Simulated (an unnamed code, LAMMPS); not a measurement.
## Relaxing amorphous 88SiO2-12TiO2 (mol %) (96 atoms)

Wanted: the relaxed structure of amorphous 88SiO2-12TiO2 (mol %) (96 atoms) and its electronic structure.

Program: the unnamed code. Level of theory: Kohn-Sham DFT, PBE, PAW (set soft_2), plane waves. Results are calculated unless marked as measured.

### 1. Starting point

The cell holds 96 atoms: 28 Si, 4 Ti and 64 O. Cell: a = 11.238 Å, b = 11.238 Å, c = 11.238 Å, α = 90.0°, β = 90.0°, γ = 90.0°. 96 atoms (28 Si, 4 Ti, 64 O) placed at random at 2.34 g/cm³, melted at 5000 K for 10 ps at fixed volume with the Morse and Coulomb pair potential with partial charges (Pedone, Malavasi, Menziani, Cormack and Segre, J. Phys. Chem. B 110, 11780 (2006)). Quenched from 5000 K to 300 K at 50 K/ps and fixed volume, held 5 ps, then minimised at fixed cell.

What the set-up can't give: The quench rate of 50 K/ps is many orders above laboratory rates, so the cell is likely richer in defects and strain than a real sample. The network of bonds at the start is that of the classical potential that made the cell. Only the Γ point is sampled in the main run, in a cell whose shortest periodic width is 11 Å.

### 2. Making the structure

A classical potential makes the cell.

This step: classical MD, Morse and Coulomb pair potential with partial charges (Pedone, Malavasi, Menziani, Cormack and Segre, J. Phys. Chem. B 110, 11780 (2006)) (LAMMPS 22 Jul 2025 - Update 4).

The input, in.lmp:

```
# melt-quench of Si28Ti4O64
units metal
atom_style charge
boundary p p p
region box block 0 11.2379 0 11.2379 0 11.2379
create_box 3 box
mass 1 28.0850   # Si
mass 2 47.8670   # Ti
mass 3 15.9990   # O
create_atoms 1 random 28 40194 NULL overlap 1.5 maxtry 2000
create_atoms 2 random 4 40201 NULL overlap 1.5 maxtry 2000
create_atoms 3 random 64 40208 NULL overlap 1.5 maxtry 2000
pair_style hybrid/overlay pedone 5.5 coul/long 8.0
pair_coeff * * coul/long
pair_coeff 1 3 pedone 0.340554 2.006700 2.100000 1   # Si-O
pair_coeff 2 3 pedone 0.024235 2.254703 2.708943 1   # Ti-O
pair_coeff 3 3 pedone 0.042395 1.379316 3.618701 22   # O-O
set type 1 charge 2.4
set type 2 charge 2.4
set type 3 charge -1.2
kspace_style pppm 1.0e-4
neigh_modify delay 0 every 1 check yes
thermo_style custom step time temp pe press density
thermo_modify norm yes
timestep 0.002
thermo 100
min_style cg
minimize 1e-4 1e-4 200 2000
reset_timestep 0
velocity all create 5000 40195 mom yes dist gaussian
fix lim all nve/limit 0.05
fix lan all langevin 5000 5000 0.2 40196 zero yes
thermo 500
run 1000 post no
# [... 10 lines left out ...]
thermo 1250
fix md all nvt temp 300 300 0.2
run 2500 post no
unfix md
thermo 100
min_style cg
minimize 0 1e-3 2000 20000
write_dump all custom glass.dump id type xs ys zs modify sort id
```

Launch:

```sh
lmp -in in.lmp -log none -nocite
```

Numbers of over 12 decimals in the logs are rounded to 6 here.

What it wrote:

```text
LAMMPS (22 Jul 2025 - Update 4)
Created orthogonal box = (0 0 0) to (11.2379 11.2379 11.2379)
Created 28 atoms
Created 4 atoms
Created 64 atoms
PPPM initialization ...
  G vector (1/distance) = 0.3795134
  grid = 12 12 12
  estimated relative force accuracy = 7.4063991e-05
   Step          Time           Temp          PotEng         Press         Density
         0   0              0             -2.7481192      528533.83      2.3421288
        68   0.136          0             -17.166879     -38959.174      2.3421288
Minimization stats:
  Stopping criterion = energy tolerance
  Energy initial, next-to-last, final =
     -2.74811917582561  -17.1654401583929   -17.166878995155
  Force two-norm initial, final = 318.93083 2.752079
  Iterations, force evaluations = 68 78
   Step          Time           Temp          PotEng         Press         Density
         0   0              5000          -17.166879      7249.3247      2.3421288
       500   1              1970.584      -17.017091     -4853.9605      2.3421288
      1000   2              1842.399      -17.082804     -1227.1269      2.3421288
   Step          Time           Temp          PotEng         Press         Density
[... 2 lines left out ...]
      2499   4.998          5310.2548     -16.5297        20899.563      2.3421288
      3332   6.664          4614.2586     -16.550008      25415.569      2.3421288
      4165   8.33           4587.5011     -16.494333      26828.203      2.3421288
      4998   9.996          4863.3868     -16.458531     -706.49828      2.3421288
      5831   11.662         5488.4195     -16.584491      2164.2311      2.3421288
[... 1 line left out ...]
   Step          Time           Temp          PotEng         Press         Density
[... 12 lines left out ...]
   Step          Time           Temp          PotEng         Press         Density
[... 2 lines left out ...]
     55000   110            335.05349     -17.420363     -28174.614      2.3421288
     55500   111            277.94878     -17.419201     -29723.474      2.3421288
   Step          Time           Temp          PotEng         Press         Density
     55500   111            277.94878     -17.419201     -29723.474      2.3421288
     55525   111.05         277.94878     -17.457105     -25969.845      2.3421288
Minimization stats:
  Stopping criterion = linesearch alpha is zero
  Energy initial, next-to-last, final =
     -17.4192010536639  -17.4571045460061  -17.4571045460061
  Force two-norm initial, final = 12.395174 0.1466762
  Iterations, force evaluations = 25 79
```

### 3. Single point at the start

A single point comes first, to see the forces before anything moves.

The input, input.yaml:

```yaml
crystal:
  lattice:
    - [11.2379, 0.0, 0.0]
    - [0.0, 11.2379, 0.0]
    - [0.0, 0.0, 11.2379]
  atoms:
    - { symbol: Si, position: [0.30804, 0.76894, 0.43484] }
    - { symbol: Si, position: [0.06196, 0.41848, 0.04839] }
    - { symbol: Si, position: [0.19327, 0.84526, 0.19208] }
    - { symbol: Si, position: [0.92126, 0.81375, 0.22427] }
    - { symbol: Si, position: [0.16884, 0.13886, 0.63778] }
    - { symbol: Si, position: [0.06307, 0.76067, 0.57153] }
    - { symbol: Si, position: [0.72533, 0.92349, 0.07638] }
    - { symbol: Si, position: [0.81964, 0.62042, 0.61779] }
    - { symbol: Si, position: [0.16029, 0.39563, 0.53211] }
    - { symbol: Si, position: [0.38454, 0.24909, 0.90414] }
    - { symbol: Si, position: [0.49869, 0.5722, 0.36766] }
    - { symbol: Si, position: [0.00112, 0.25228, 0.82965] }
    - { symbol: Si, position: [0.44965, 0.20281, 0.32237] }
    - { symbol: Si, position: [0.81346, 0.1793, 0.37784] }
    - { symbol: Si, position: [0.60364, 0.99192, 0.32421] }
    - { symbol: Si, position: [0.70404, 0.74465, 0.39386] }
    - { symbol: Si, position: [0.88881, 0.36048, 0.58225] }
    - { symbol: Si, position: [0.3897, 0.95776, 0.61815] }
    - { symbol: Si, position: [0.31742, 0.47805, 0.73739] }
    - { symbol: Si, position: [0.75801, 0.15336, 0.91723] }
    - { symbol: Si, position: [0.78081, 0.9838, 0.71393] }
    - { symbol: Si, position: [0.51338, 0.36736, 0.54869] }
    - { symbol: Si, position: [0.95631, 0.00343, 0.49992] }
    - { symbol: Si, position: [0.39012, 0.75471, 0.82037] }
    - { symbol: Si, position: [0.56989, 0.15715, 0.70316] }
    - { symbol: Si, position: [0.04541, 0.68296, 0.03388] }
    - { symbol: Si, position: [0.27098, 0.98391, 0.97339] }
    - { symbol: Si, position: [0.83118, 0.41379, 0.22188] }
    - { symbol: Ti, position: [0.59537, 0.327, 0.09266] }
    - { symbol: Ti, position: [0.67842, 0.74988, 0.84252] }
    - { symbol: Ti, position: [0.27682, 0.40602, 0.26046] }
    - { symbol: Ti, position: [0.03686, 0.88894, 0.83155] }
    - { symbol: O, position: [0.68581, 0.25521, 0.97658] }
    - { symbol: O, position: [0.20469, 0.471, 0.64819] }
    - { symbol: O, position: [0.45646, 0.31397, 0.00998] }
    - { symbol: O, position: [0.70439, 0.42789, 0.14852] }
    - { symbol: O, position: [0.16576, 0.73842, 0.09535] }
    - { symbol: O, position: [0.92773, 0.31159, 0.71742] }
    - { symbol: O, position: [0.89918, 0.95592, 0.79032] }
    - { symbol: O, position: [0.31837, 0.36227, 0.83321] }
    - { symbol: O, position: [0.06154, 0.07279, 0.56856] }
    - { symbol: O, position: [0.32429, 0.11912, 0.94871] }
    - { symbol: O, position: [0.05653, 0.86455, 0.24271] }
    - { symbol: O, position: [0.3417, 0.86064, 0.91769] }
    - { symbol: O, position: [0.94948, 0.69934, 0.13968] }
    - { symbol: O, position: [0.82199, 0.27197, 0.27256] }
    - { symbol: O, position: [0.62984, 0.87383, 0.3999] }
    - { symbol: O, position: [0.72882, 0.03672, 0.98813] }
    - { symbol: O, position: [0.59238, 0.27478, 0.62816] }
    - { symbol: O, position: [0.89215, 0.17984, 0.89317] }
    - { symbol: O, position: [0.83374, 0.00353, 0.5861] }
    - { symbol: O, position: [0.1847, 0.73026, 0.50402] }
    - { symbol: O, position: [0.1446, 0.97286, 0.90762] }
    - { symbol: O, position: [0.05544, 0.33086, 0.9348] }
    - { symbol: O, position: [0.40468, 0.66386, 0.4335] }
    - { symbol: O, position: [0.01944, 0.38679, 0.52788] }
    - { symbol: O, position: [0.7712, 0.65667, 0.75172] }
    - { symbol: O, position: [0.32711, 0.25412, 0.27242] }
    - { symbol: O, position: [0.91926, 0.07908, 0.38753] }
    - { symbol: O, position: [0.17517, 0.41083, 0.13864] }
    - { symbol: O, position: [0.10497, 0.18041, 0.76114] }
    - { symbol: O, position: [0.00825, 0.76931, 0.9289] }
    - { symbol: O, position: [0.69343, 0.8815, 0.7469] }
    - { symbol: O, position: [0.50845, 0.04541, 0.63553] }
    - { symbol: O, position: [0.41415, 0.49759, 0.27283] }
    - { symbol: O, position: [0.54816, 0.47398, 0.4617] }
    - { symbol: O, position: [0.85193, 0.90784, 0.13936] }
    - { symbol: O, position: [0.95788, 0.66732, 0.60008] }
    - { symbol: O, position: [0.63379, 0.95249, 0.1851] }
    - { symbol: O, position: [0.35635, 0.89019, 0.49704] }
    - { symbol: O, position: [0.46155, 0.26965, 0.4516] }
    - { symbol: O, position: [0.2475, 0.95133, 0.11237] }
    - { symbol: O, position: [0.94172, 0.40797, 0.12667] }
    - { symbol: O, position: [0.84816, 0.49713, 0.32684] }
    - { symbol: O, position: [0.6081, 0.65623, 0.33095] }
    - { symbol: O, position: [0.54725, 0.25233, 0.22592] }
    - { symbol: O, position: [0.27224, 0.80049, 0.29923] }
    - { symbol: O, position: [0.70558, 0.8115, 0.98864] }
    [... 12 atom lines left out ...]
    - { symbol: O, position: [0.21508, 0.43274, 0.40692] }
    - { symbol: O, position: [0.39358, 0.84361, 0.70642] }
    - { symbol: O, position: [0.09366, 0.82502, 0.69812] }
    - { symbol: O, position: [0.82833, 0.25753, 0.5013] }
    - { symbol: O, position: [0.70388, 0.11039, 0.76614] }
    - { symbol: O, position: [0.33072, 0.61722, 0.79021] }
kpoints:
  mp_grid: { grid: [1, 1, 1] }
hamiltonian:
  xc: pbe
scf:
  occupations: { method: fermi_dirac, width: 0.025 }
output:
  forces: true
```

Launch:

```sh
dft run input.yaml --threads 4 --pin off --max-ram 8192MiB --backend cpu --events-out ev --progress --plain --runs-dir out
```

What it wrote:

```text
Engine: dft, aarch64-unknown-linux-gnu
Pseudopotentials: kind: paw
Pseudopotential: Si, paw, valence charge 4, recommended cutoff 420 eV (normal), Si.paw
Pseudopotential: Ti, paw, valence charge 12, recommended cutoff 420 eV (normal), Ti.paw
Pseudopotential: O, paw, valence charge 6, recommended cutoff 420 eV (normal), O.paw
[... 5 lines on functional and potentials left out ...]
Crystal: 96 atoms, lattice volume = 1419.239 Å³
Basis set: ecut = 420 eV, 27633 PW (Γ), exchange–correlation on 160×160×160 points (8 copies of the dense FFT grid, shifted against one another)
Bands: 368, of which v1, the nominal top of the filled ones, is band 272 counted from 1 (271 counted from 0)
Symmetry: 1 space group operations
Space group: P1 (ITA 1), of the structure as read, at distance tolerance 1.1e-4 Å
k-points: 1
[... 7 lines on functional and potentials left out ...]
Initial density: superposition of atomic densities (neutral atoms: chi_scale 0, normalization atom), corrected by the library's trained network
Initial wavefunctions: pseudopotential atomic-orbital guess
Functional: x = pbe(κ = 0.804, μ = 0.219515), c = pbe(β = 0.066725)
SCF iter   1: F=—  HF=-64213.147916 eV  |F-HF|=—  |Δ(HF+E_count)|=         —  Δρ=3.32e-3  dr2=3.15e-1  ethr=1.77e-3  ⟨swp⟩=6.0  Hψ=1742  notcnv=0  defer=47
preconditioner: auto → Resta (q_TF=auto, 2.325 Å⁻¹)  ε∞=3.2  [insulator: Δε(μ)=1.965 eV  Ē_g=14.908 eV  σ=0.025 eV  W_gap=1.00  n_scr=304 (ndim 8)  ℏωp=22.3 eV  f_vac=0.218  D(μ)=0.00/eV (n_scr^D=0)  ε∞_Penn≈3.2]
SCF iter   2: F=—  HF=-64213.092205 eV  |F-HF|=—  |Δ(HF+E_count)|=   5.57e-2  Δρ=1.95e-3  dr2=7.25e-2  ethr=5.80e-5  ⟨swp⟩=2.0  Hψ=622  notcnv=0  defer=91
SCF iter   3: F=—  HF=-64213.079516 eV  |F-HF|=—  |Δ(HF+E_count)|=   1.27e-2  Δρ=8.84e-4  dr2=2.93e-2  ethr=1.33e-5  ⟨swp⟩=2.0  Hψ=476  notcnv=0  defer=38
automatic band count: iteration 3 solves 315 bands in place of 368: the levels show a gap, and the empty bands left out lie too high to hold charge; the band table lists the bands solved (type scf.n_extra_bands for more)
SCF iter   4: F=—  HF=-64213.073599 eV  |F-HF|=—  |Δ(HF+E_count)|=   5.92e-3  Δρ=7.34e-4  dr2=9.88e-3  ethr=5.38e-6  ⟨swp⟩=2.0  Hψ=544  notcnv=0  defer=38
SCF iter   5: F=—  HF=-64213.072061 eV  |F-HF|=—  |Δ(HF+E_count)|=   1.54e-3  Δρ=2.85e-4  dr2=1.40e-3  ethr=1.82e-6  ⟨swp⟩=3.0  Hψ=641  notcnv=0  defer=36
SCF iter   6: F=—  HF=-64213.071972 eV  |F-HF|=—  |Δ(HF+E_count)|=   8.83e-5  Δρ=1.23e-4  dr2=2.31e-4  ethr=2.57e-7  ⟨swp⟩=2.0  Hψ=555  notcnv=0  defer=36
SCF iter   7: F=—  HF=-64213.072022 eV  |F-HF|=—  |Δ(HF+E_count)|=   4.97e-5  Δρ=4.89e-5  dr2=4.11e-5  ethr=4.25e-8  ⟨swp⟩=2.0  Hψ=544  notcnv=0  defer=36
SCF iter   8: F=—  HF=-64213.069866 eV  |F-HF|=—  |Δ(HF+E_count)|=   2.16e-3  Δρ=3.08e-5  dr2=1.58e-5  ethr=7.55e-9  ⟨swp⟩=2.0  Hψ=550  notcnv=0  defer=36
SCF iter   9: F=—  HF=-64213.069867 eV  |F-HF|=—  |Δ(HF+E_count)|=   5.12e-7  Δρ=9.54e-6  dr2=1.66e-6  ethr=2.90e-9  ⟨swp⟩=2.0  Hψ=550  notcnv=0  defer=36
SCF iter  10: F=—  HF=-64213.069867 eV  |F-HF|=—  |Δ(HF+E_count)|=   4.64e-7  Δρ=4.63e-6  dr2=3.82e-7  ethr=3.06e-10  ⟨swp⟩=2.0  Hψ=547  notcnv=0  defer=36
SCF iter  11: F=-64213.069867 eV  HF=-64213.069867 eV  |F-HF|=3.06e-8  |Δ(HF+E_count)|=   2.12e-9  Δρ=2.14e-6  dr2=7.52e-8  ethr=1.84e-11  ⟨swp⟩=4.0  Hψ=1058  notcnv=0
SCF 1 converged in 11 iterations: F = -64213.069867 eV  dr2 = 7.52e-8
  greatest PAW one-centre occupation: 0.999 electrons in one spin orbital (limit 2), on the Ti atom at site 31 (counted from 0), in its partial waves of l = 0
SCF converged after 11 iterations
Free energy (F): -64213.069867 eV
Harris-Foulkes:  -64213.069867 eV  (|F-HF|=3.06e-8)
Internal energy: -64213.069867 eV  (E = F + TS)
E sigma→0 (E₀):  -64213.069867 eV
Fermi energy:    4.695165 eV
--- Per-component energies (eV) ---
  E_band       = -3787.725190
  E_kinetic    = 13744.980513
  E_local      = -45681.731362  (includes V_loc(G=0)·N_el)
  E_nonlocal   = 3755.937426
  E_hartree    = 17680.594717
  E_xc         = -6690.270062
  E_vxc        = -7867.255984  (∫ρ·V_xc dr)
  E_paw        = -28721.443364  (= ΣΔE_a)
  E_vpaw       = -3101.009545  (= ΣTr[D̂ρ^β])
  E_aug_tail   = 0.164421  (compensation charges beyond the density's cutoff)
  E_ewald      = -18301.302155
  E_smearing   = -0.000000  (= −TS)
  E_closure    = -0.000000  (closes the sum)
  Σ components = -64213.069867   (vs F -64213.069867, Δ=0.00e0)
--- Forces (eV/Å), atoms counted from 1 ---
  atom   1  Si    -0.62256970    -0.00618286     0.24156396
  atom   2  Si    -1.80220902     0.33468831     1.27990328
  atom   3  Si    -2.67420832    -1.44984344    -1.50581044
  atom   4  Si     0.77654226    -0.47285231    -2.00012101
  atom   5  Si    -1.22381570     0.46743691    -0.64762028
  atom   6  Si    -1.10443826     1.66503988     0.39029756
  atom   7  Si     0.28409800     0.30459832     1.08086609
  atom   8  Si     0.90704972     1.21180831    -0.15993250
  atom   9  Si    -0.16321256    -1.99833795     1.67867265
  atom  10  Si     0.75129485    -0.08985473    -1.02171352
  atom  11  Si    -1.11639364    -0.30511488     0.59809478
  atom  12  Si    -1.02774146     0.35259976    -2.06054419
  atom  13  Si     1.69287030     1.58125390     0.71390546
  atom  14  Si     0.21678833     0.53556750     0.29242143
[...]
atom  95  O      0.01489338     0.43366187     0.04794018
  atom  96  O     -0.08984373     0.25689908     0.25585783
  max |Σ_I F_I| component: 1.65e-4 eV/Å
```

Run time: 15 s. Hardware: 4 threads of Arm Neoverse V1, shared host; peak memory 1.8 GiB.

Numbers from this run:

- free energy: -64213.0699 eV
- free energy per atom: -668.8861 eV/atom
- SCF cycles: 11
- r.m.s. force component: 0.8588 eV/Å
- longest force: 3.442 eV/Å
- Fermi energy: 4.695 eV

The r.m.s. force component of 0.86 eV/Å sets the starting point.

Neighbours are counted within 2.16 Å (O-Si), 2.64 Å (O-Ti).

Length of the force by element and coordination:

```
element  coordination  atoms  mean length of the force (eV/Å)  spread  least   most
      O           all     64                             1.13   0.464   0.22   2.46
      O             1      1                             2.26       0   2.26   2.26
      O             2     62                             1.12   0.440   0.22   2.46
      O             3      1                            0.437       0  0.437  0.437
     Si           all     28                             1.85   0.715  0.648   3.44
     Ti           all      4                             1.28   0.263  0.829   1.47
```

(Continued in part 2 of 4.)

[Logs are printed without paths, hosts, clocks, repeated set-up lines and the standing remarks that a program may print on its own settings, such as how far it seeks lower states.]

[Hosts, paths, dates, database ids (printed as entryN), source tags and the programs' standing remarks are cut or masked in the printed files.]
